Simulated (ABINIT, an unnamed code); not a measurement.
# A GW run on Diamond (Fd-3m, 2 atoms a cell) in ABINIT, with inputs changed, part 2 of 2

What do changed inputs do to GW on Diamond (Fd-3m, 2 atoms a cell)?

ABINIT 10.8.3.22 (patched build); LDA and many-body steps on it, plane waves. Known limits of the many-body steps: not at the basis limit; coarse k mesh.

So far. Step 2 (Screening, 6×6×6 mesh, 33 bands, screening to 141.5 eV): Local fields lower ε∞ by 6 %. On a Γ-centred mesh this coarse the value itself is usually too large, while a short band sum pulls it down. Step 3 (Base): The gap on the mesh goes from 4.16 eV to 5.52 eV, a correction of +1.36 eV.

### 4. No symmetry in the self-energy

Level of this step: G0W0 on LDA, plane waves, norm-conserving pseudopotentials (ABINIT).

Contents of run.abi:

```
acell 3*1.0 Angstrom
rprim 
  -0.000000000000 1.783370000000 1.783370000000
  1.783370000000 -0.000000000000 1.783370000000
  1.783370000000 1.783370000000 0.000000000000
ntypat 1
znucl 6
natom 2
typat 1 1
xred 
  -0.000000000000 0.000000000000 0.000000000000
  0.250000000000 0.250000000000 0.250000000000
pp_dirpath "pseudos"
pseudos "C.upf"
ecut 37
ngkpt 6 6 6
nshiftk 1
shiftk 0 0 0
kptopt 1
chksymbreak 0
istwfk *1
occopt 1
irdwfk 1
optdriver 4
nband 33
gwcalctyp 0
ecutsigx 37
symsigma 0
nkptgw 2
kptgw 
  0.0000000000 0.0000000000 0.0000000000
  0.3333333333 0.3333333333 0.0000000000
bdgw 
  2 7
  3 6
ecuteps 5.2
irdscr 1
ppmodel 1
indata_prefix "in"
outdata_prefix "out"
tmpdata_prefix "tmp"
```

The run is started by

```bash
$ abinit run.abi > log
```

Output:

```text
.Version 10.8.3.22 of ABINIT. v10.8.2 released Aug 2026.

 Symmetries : space group Fd -3 m (#227); Bravais cF (face-center cubic)
[... echo of the input left out ...]
== DATASET  1 ==================================================================
-   mpi_nproc: 1, omp_nthreads: -1 (-1 if OMP is not activated)

--- !DatasetInfo
iteration_state: {dtset: 1, }
dimensions: {natom: 2, nkpt: 16, mband: 33, nsppol: 1, nspinor: 1, nspden: 1, mpw: 869, }
cutoff_energies: {ecut:  37.0, pawecutdg:  -1.0, }
electrons: {nelect:   8.00000000E+00, charge:   0.00000000E+00, occopt:   1.00000000E+00, tsmear:   1.00000000E-02, }

 SIGMA: Calculation of the GW corrections

 Based on a program developped by R.W. Godby, V. Olevano, G. Onida, and L. Reining.
 Incorporated in ABINIT by V. Olevano, G.-M. Rignanese, and M. Torrent.
.Using double precision arithmetic ; gwpc =  8

[... cell and pseudopotentials left out ...]
--------------------------------------------------------------------------------

 ==== K-mesh for the wavefunctions ====
 Number of points in the irreducible wedge :    16
[... list of points left out ...]
 Together with 48 symmetry operations and time-reversal symmetry
 yields   216 points in the full Brillouin Zone.

 ==== Q-mesh for screening function ====
 Number of points in the irreducible wedge :    16
[... list of points left out ...]
 Together with 48 symmetry operations and time-reversal symmetry
 yields   216 points in the full Brillouin Zone.

 vcoul_init : cutoff-mode = AUXILIARY_FUNCTION
 q-points for optical limit:   1
     1)      0.000010    0.000020    0.000030
 setmesh: FFT mesh size selected  =    32x   32x   32
          total number of points  =        32768

 Number of electrons calculated from density =    8.0000; Expected =    8.0000
[...]
number of omega for Sigma on real axis              0
 max omega for Sigma on real axis  [eV]           0.00
 zcut for avoiding poles [eV]                     0.10

 EPSILON^-1 parameters (SCR file):
 dimension of the eps^-1 matrix on file             51
 dimension of the eps^-1 matrix used                51
 number of plane-waves for wavefunctions           869
 number of bands                                    33
 number of q-points in IBZ                          16
 number of frequencies                               2
 number of real frequencies                          1
 number of imag frequencies                          1

 matrix elements of self-energy operator (all in [eV])

 Perturbative Calculation

--- !SelfEnergy_ee
iteration_state: {dtset: 1, }
kpoint     : [   0.000,    0.000,    0.000, ]
spin       : 1
KS_gap     :    5.561
QP_gap     :    7.289
Delta_QP_KS:    1.728
data: !SigmaeeData |
     Band     E0 <VxcDFT>   SigX SigC(E0)      Z dSigC/dE  Sig(E)    E-E0       E
        2  10.035 -16.825 -19.311   1.996   0.832  -0.202 -17.232  -0.407   9.628
        3  10.035 -16.825 -19.311   1.998   0.832  -0.202 -17.231  -0.406   9.629
        4  10.035 -16.825 -19.311   1.996   0.832  -0.202 -17.232  -0.407   9.628
[...]
--- !SelfEnergy_ee
iteration_state: {dtset: 1, }
kpoint     : [   0.333,    0.333,    0.000, ]
spin       : 1
KS_gap     :    9.488
QP_gap     :   11.205
Delta_QP_KS:    1.717
data: !SigmaeeData |
     Band     E0 <VxcDFT>   SigX SigC(E0)      Z dSigC/dE  Sig(E)    E-E0       E
[...]
5  14.197 -14.412  -8.811  -4.470   0.841  -0.188 -13.460   0.952  15.149
        6  17.756 -13.422  -7.015  -5.202   0.842  -0.188 -12.408   1.015  18.771

== END DATASET(S) ==============================================================
================================================================================

 -outvars: echo values of variables after computation  --------
           etotal      0.0000000000E+00
            nband          33
             nkpt          16
          spgroup         227
 [... the other variables as echoed above ...]

 Calculation completed.
```

This step gave:

```
G0W0 gap on the points computed              : 5.52 eV
starting gap on the mesh                     : 4.162 eV
k of the valence top                         : 0, 0, 0
k of the conduction bottom                   : 0.3333, 0.3333, 0
Z at the valence top                         : 0.832
Z at the conduction bottom                   : 0.841
least direct G0W0 gap on the computed points : 7.288 eV
```

Against G0W0 in ABINIT (6×6×6 mesh, 33 bands, screening to 141.5 eV, Godby-Needs plasmon pole), the gap moves by +0.001 eV.

### 5. More bands than the file holds

run.abi: that of step 4 with these lines changed.

```diff
@@ -24,6 +24,6 @@
 optdriver 4
-nband 33
+nband 228
 gwcalctyp 0
 ecutsigx 37
-symsigma 0
+symsigma 1
 nkptgw 2
```

The run is started by

```bash
$ abinit run.abi > log
```

Output:

```text
.Version 10.8.3.22 of ABINIT. v10.8.2 released Aug 2026.

 Symmetries : space group Fd -3 m (#227); Bravais cF (face-center cubic)
================================================================================
 Values of the parameters that define the memory need of the present run
     intxc =       0    ionmov =       0      iscf =       7    lmnmax =       4
     lnmax =       4     mgfft =      30  mpssoang =       2    mqgrid =    3001
     natom =       2  nloc_mem =       1    nspden =       1   nspinor =       1
    nsppol =       1      nsym =      48    n1xccc =    2501    ntypat =       1
    occopt =       1   xclevel =       1
-    mband =         228        mffmem =           1         mkmem =          16
       mpw =         869          nfft =       27000          nkpt =          16
================================================================================
  Rough estimation (10% accuracy) of disk space for files :
================================================================================

--------------------------------------------------------------------------------
------------- Echo of variables that govern the present computation ------------
--------------------------------------------------------------------------------
 -outvars: echo values of preprocessed input variables --------
            acell      1.8897261259E+00  1.8897261259E+00  1.8897261259E+00 Bohr

             bdgw           2       7       3       6
      chksymbreak           0
             ecut      3.70000000E+01 Hartree
          ecuteps      5.20000000E+00 Hartree
         ecutsigx      3.70000000E+01 Hartree
          ecutwfn      3.70000000E+01 Hartree
-          fftalg         112
           irdscr           1
           irdwfk           1

[...]
chkinp: Checking input parameters for consistency.

================================================================================
== DATASET  1 ==================================================================
-   mpi_nproc: 1, omp_nthreads: -1 (-1 if OMP is not activated)

--- !DatasetInfo
iteration_state: {dtset: 1, }
dimensions: {natom: 2, nkpt: 16, mband: 228, nsppol: 1, nspinor: 1, nspden: 1, mpw: 869, }
cutoff_energies: {ecut:  37.0, pawecutdg:  -1.0, }
electrons: {nelect:   8.00000000E+00, charge:   0.00000000E+00, occopt:   1.00000000E+00, tsmear:   1.00000000E-02, }

 SIGMA: Calculation of the GW corrections

 Based on a program developped by R.W. Godby, V. Olevano, G. Onida, and L. Reining.
 Incorporated in ABINIT by V. Olevano, G.-M. Rignanese, and M. Torrent.
.Using double precision arithmetic ; gwpc =  8

 Real(R)+Recip(G) space primitive vectors, cartesian coordinates (Bohr,Bohr^-1):
 R(1)=  0.0000000  3.3700809  3.3700809  G(1)= -0.1483644  0.1483644  0.1483644
 R(2)=  3.3700809  0.0000000  3.3700809  G(2)=  0.1483644 -0.1483644  0.1483644
 R(3)=  3.3700809  3.3700809  0.0000000  G(3)=  0.1483644  0.1483644 -0.1483644
 Unit cell volume ucvol=  7.6551017E+01 bohr^3
 Angles (23,13,12)=  6.00000000E+01  6.00000000E+01  6.00000000E+01 degrees

--- Pseudopotential description ------------------------------------------------
- C Generated using ONCVPSP code by D. R. Hamann
-  6.00000   4.00000  180309                  znucl, zion, pspdat
12 -1012 1 -1 1234                            pspcod,pspxc,lmax,lloc,mmax
     nproj     2     2
  pspatm : epsatm=    4.35103003
         --- l  ekb(1:nproj) -->
             0    6.431505    0.400560
             1   -4.185684   -0.892924
 pspatm: atomic psp has been read  and splines computed

   6.96164805E+01                                ecore*ucvol(ha*bohr**3)
--------------------------------------------------------------------------------

--- !ERROR
message: |
    Number of bands stored WFK file is less than required.
    WFK mband: 82, self-energy nband: 228

--- from the log ---
Number of bands stored WFK file is less than required.
    WFK mband: 82, self-energy nband: 228
```

The run stopped with an error.

The program's words: Number of bands stored WFK file is less than required. WFK mband: 82, self-energy nband: 228

The fault put into this input: more bands than the file holds.

### 6. The runs together

```csv
run,mesh,bands,screening cutoff (eV),DFT gap (eV),gap on the mesh (eV),direct (eV),ε∞ used
base,6×6×6,33,141.5,4.162,5.519,7.289,5.85
no symmetry in the self-energy,6×6×6,33,141.5,4.162,5.520,7.288,5.85
```

### 7. Results

```yaml
base: 5.519 eV
no_symmetry_in_the_self_energy: 5.520 eV
known_limits: not at the basis limit; coarse k mesh
```

In words: No symmetry in the self-energy: no change against base (keys changed: symsigma). Bands and cutoff are finite, so the gap is not at the basis limit. The miss can reach some tenths of an eV and take either sign; the mesh is an error of its own. In the G0W0 runs levels were corrected at 2 k points alone, so a gap called «on the mesh» is the least over those, and an edge elsewhere would be missed. The 6×6×6 mesh is coarse for this cell, which bears on the long-range parts of exchange and screening.

[Paths, hosts, dates, memory and timing lines, banners, echoed tables and standing remarks are left out of the program output.]

[Logs are printed without paths, hosts, clocks, repeated set-up lines and the standing remarks that a program may print on its own settings, such as how far it seeks lower states.]

[Runs of the session that timed out or met a known fault of the program may be left out.]

[Hosts, paths, dates, database ids (printed as entryN), source tags and the programs' standing remarks are cut or masked in the printed files.]

[G0W0 gaps are taken among the corrected bands and points alone; a level outside them can change the order at an edge.]

[Where the unnamed code stands beside ABINIT at settings called matched, ABINIT's density can come from a denser mesh and the files from another edition; pairs whose starting gaps differed by over 0.03 eV were left out, so agreement reads better than it is.]
